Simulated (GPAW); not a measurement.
**Angle-resolved view of monolayer CdCl2**

Aim: the bands that angle-resolved photoemission would see on monolayer CdCl2, and the vacuum level. Spin–orbit coupling is left out of the bands unless a step names it.

Method: DFT, PBEsol, PAW datasets of GPAW, plane waves, scalar-relativistic, in GPAW 26.7.0.

Report form: the programs' logs are mostly left out.

## (1) Starting point

The structure is triclinic, space group P1 (No. 1). The conventional cell has a = 4.112 Å, b = 4.115 Å, c = 5.167 Å, α = 89.75°, β = 89.58°, γ = 89.91°. Nearest to Cd lie 4 Cl at 2.49 to 2.50 Å. Nearest to Cl lie 2 Cd at 2.49 to 2.50 Å. Cl has 2 Cd at 2.49 to 2.50 Å nearest. Farther neighbours and most contacts between anions are not listed.

Coordinates:

```cif
data_structure
_symmetry_space_group_name_H-M 'P 1'
_symmetry_Int_Tables_number 1
_cell_length_a 4.1121
_cell_length_b 4.1153
_cell_length_c 5.1672
_cell_angle_alpha 89.752
_cell_angle_beta 89.582
_cell_angle_gamma 89.909
_cell_volume 87.44
loop_
_atom_site_label
_atom_site_type_symbol
_atom_site_fract_x
_atom_site_fract_y
_atom_site_fract_z
_atom_site_occupancy
Cd1 Cd 0.83488 0.15919 0.99285 1
Cl2 Cl 0.82064 0.66166 0.72033 1
Cl3 Cl 0.33038 0.16629 0.26624 1
```

## (2) The crystal that the slab is cut from

The crystal itself, as given and without relaxation, is the reference for what the surface changes.

File run.py:

```python
import json
import numpy as np
from ase import Atoms
from ase.parallel import paropen
from gpaw import GPAW, PW, FermiDirac, Mixer, MixerDif, setup_paths

setup_paths.insert(0, '.')
atoms = Atoms(['Cd', 'Cl', 'Cl'],
              cell=[[4.112113, 0.0, 0.0], [0.006558, 4.115303, 0.0], [0.037731, 0.022327, 5.167054]],
              scaled_positions=[[0.834878, 0.159185, 0.992846], [0.820636, 0.661665, 0.72033], [0.330378, 0.166289, 0.266243]],
              pbc=(True, True, True))
params = dict(mode=PW(420),
              xc='PBEsol',
              kpts={'size': (6, 6, 6), 'gamma': True},
              occupations=FermiDirac(0.02),
              nbands=-4,
              maxiter=200,
              txt='gs.txt')
atoms.calc = calc = GPAW(**params)
atoms.get_potential_energy()
ef = calc.get_fermi_level()
nk, ns = len(calc.get_ibz_k_points()), calc.get_number_of_spins()
out = dict(free=atoms.get_potential_energy(force_consistent=True), ef=ef, nel=calc.get_number_of_electrons(), cell=atoms.cell[:], frac=atoms.get_scaled_positions(wrap=False),
           eig=[[calc.get_eigenvalues(k, s) for k in range(nk)] for s in range(ns)], forces=atoms.get_forces(apply_constraint=False))
with paropen('out.json', 'w') as f:
    json.dump(out, f, default=lambda a: a.tolist())
```

Launch:

```console
gpaw-setup -f PBEsol Cd > setup.log
gpaw-setup -f PBEsol Cl > setup.log
OMP_NUM_THREADS=1 mpirun -n 4 gpaw python run.py > run.log
```

It took 10 s on 4 MPI ranks of Intel Xeon Platinum 8375C at 2.90GHz (Ice Lake), shared host.

Numbers from this step:

| Item | Value |
| --- | --- |
| free energy | -8.201 eV |
| Fermi energy | 1.378 eV |
| gap on the k-mesh | 2.833 eV |

At this level the gap is 2.83 eV on the k-mesh of the self-consistent run, which can miss the band edges.

## (3) Relaxation

System of this step: CdCl2. The cell holds 3 atoms: 2 Cl and 1 Cd. Its edges and angles: a = 4.112 Å, b = 4.115 Å, c = 17.821 Å, α = 90.0°, β = 90.0°, γ = 89.9°. It derives from CdCl2. How the cell was made: sheets cut from a layered crystal; 1 sheet. Regions: L1, 1 atom (1 Cl); L2, 1 atom (1 Cd); L3, 1 atom (1 Cl). Vacuum lies along c.

The cut or typed positions aren't at rest, and spectra shift with geometry, so the relaxation comes first.

File run.py:

```python
import json
import numpy as np
from ase import Atoms
from ase.parallel import paropen
from gpaw import GPAW, PW, FermiDirac, Mixer, MixerDif, setup_paths
from ase.constraints import FixAtoms
from ase.optimize import BFGS
from ase.filters import FrechetCellFilter

setup_paths.insert(0, '.')
atoms = Atoms(['Cl', 'Cd', 'Cl'],
              cell=[[4.112113, 0.0, 0.0], [0.006558, 4.115303, 0.0], [0.0, 0.0, 17.82076]],
              scaled_positions=[[0.341986, 0.173159, 0.579143], [0.84398, 0.164572, 0.499872], [0.827239, 0.665573, 0.420857]],
              pbc=(True, True, True))
params = dict(mode=PW(420),
              xc='PBEsol',
              kpts={'size': (6, 6, 1), 'gamma': True},
              occupations=FermiDirac(0.02),
              nbands=-8,
              maxiter=200,
              txt='gs.txt',
              mixer=Mixer(0.05, 8, 80))
atoms.calc = calc = GPAW(**params)
opt = BFGS(FrechetCellFilter(atoms, mask=[1, 1, 0, 0, 0, 1]), trajectory='relax.traj', logfile='relax.log')
done = opt.run(fmax=0.03, steps=45)
atoms.get_potential_energy()
ef = calc.get_fermi_level()
nk, ns = len(calc.get_ibz_k_points()), calc.get_number_of_spins()
out = dict(free=atoms.get_potential_energy(force_consistent=True), ef=ef, nel=calc.get_number_of_electrons(), cell=atoms.cell[:], frac=atoms.get_scaled_positions(wrap=False),
           eig=[[calc.get_eigenvalues(k, s) for k in range(nk)] for s in range(ns)], forces=atoms.get_forces(apply_constraint=False), done=bool(done))
out['v'] = calc.get_electrostatic_potential().mean(axis=(0, 1))
with paropen('out.json', 'w') as f:
    json.dump(out, f, default=lambda a: a.tolist())
```

Launch:

```console
gpaw-setup -f PBEsol Cl > setup.log
gpaw-setup -f PBEsol Cd > setup.log
OMP_NUM_THREADS=1 mpirun -n 4 gpaw python run.py > run.log
```

It took 93 s on 4 MPI ranks.

Step by step:

```
step  energy less that of the first step (eV)  largest force (eV/Å)  volume (Å³)
   1                                   0.0000                0.1367       301.57
   2                                  -0.0040                0.1096       300.22
   3                                  -0.0059                0.3156       286.39
   4                                  -0.0107                0.2451       287.72
   5                                  -0.0160                0.1756       287.89
   6                                  -0.0227                0.0383       284.41
   7                                  -0.0229                0.1013       278.22
   8                                  -0.0052                0.1620       262.29
   9                                  -0.0053                0.0527       260.67
  10                                  -0.0049                0.0178       260.40
```

```
cell as run  before  after  change
      a (Å)   4.112  3.824  -7.0 %
      b (Å)   4.115  3.822  -7.1 %
```

The atoms that moved most (Å, along periodic axes as changes of fractional coordinates times the final cell, across vacuum about the mean position):

```
atom      dx      dy      dz  length
 Cl3   0.012   0.003  -0.133   0.134
 Cl1  -0.005  -0.006   0.133   0.133
 Cd2  -0.008   0.004   0.001   0.009
```

Final coordinates:

```cif
data_structure
_symmetry_space_group_name_H-M 'P 1'
_symmetry_Int_Tables_number 1
_cell_length_a 3.8236
_cell_length_b 3.8215
_cell_length_c 17.8208
_cell_angle_alpha 90.000
_cell_angle_beta 90.000
_cell_angle_gamma 89.901
_cell_volume 260.40
loop_
_atom_site_label
_atom_site_type_symbol
_atom_site_fract_x
_atom_site_fract_y
_atom_site_fract_z
_atom_site_occupancy
Cl1 Cl 0.34061 0.17150 0.58659 1
Cd2 Cd 0.84185 0.16563 0.49995 1
Cl3 Cl 0.83048 0.66631 0.41337 1
```

This step gave:

```
free energy                                                         : -8.184 eV
Fermi energy                                                        : -3.584 eV
gap on the k-mesh                                                   : 3.657 eV
ionisation potential, upper face                                    : 7.843 eV
upper vacuum level less the lowest empty level (Kohn–Sham affinity) : 4.186 eV
ionisation potential, lower face                                    : 7.843 eV
```

The relaxation ends with a reported largest force of 0.018 eV/Å.

(Continued in part 2 of 2.)

[Logs are printed without paths, hosts, clocks, repeated set-up lines and the standing remarks that a program may print on its own settings, such as how far it seeks lower states.]

[Hosts, paths, dates, database ids (printed as entryN), source tags and the programs' standing remarks are cut or masked in the printed files.]

[Maps of the electrostatic potential energy from the unnamed code leave out the sawtooth potential of an applied field or a dipole correction, so their vacuum need not be flat; work functions include it.]
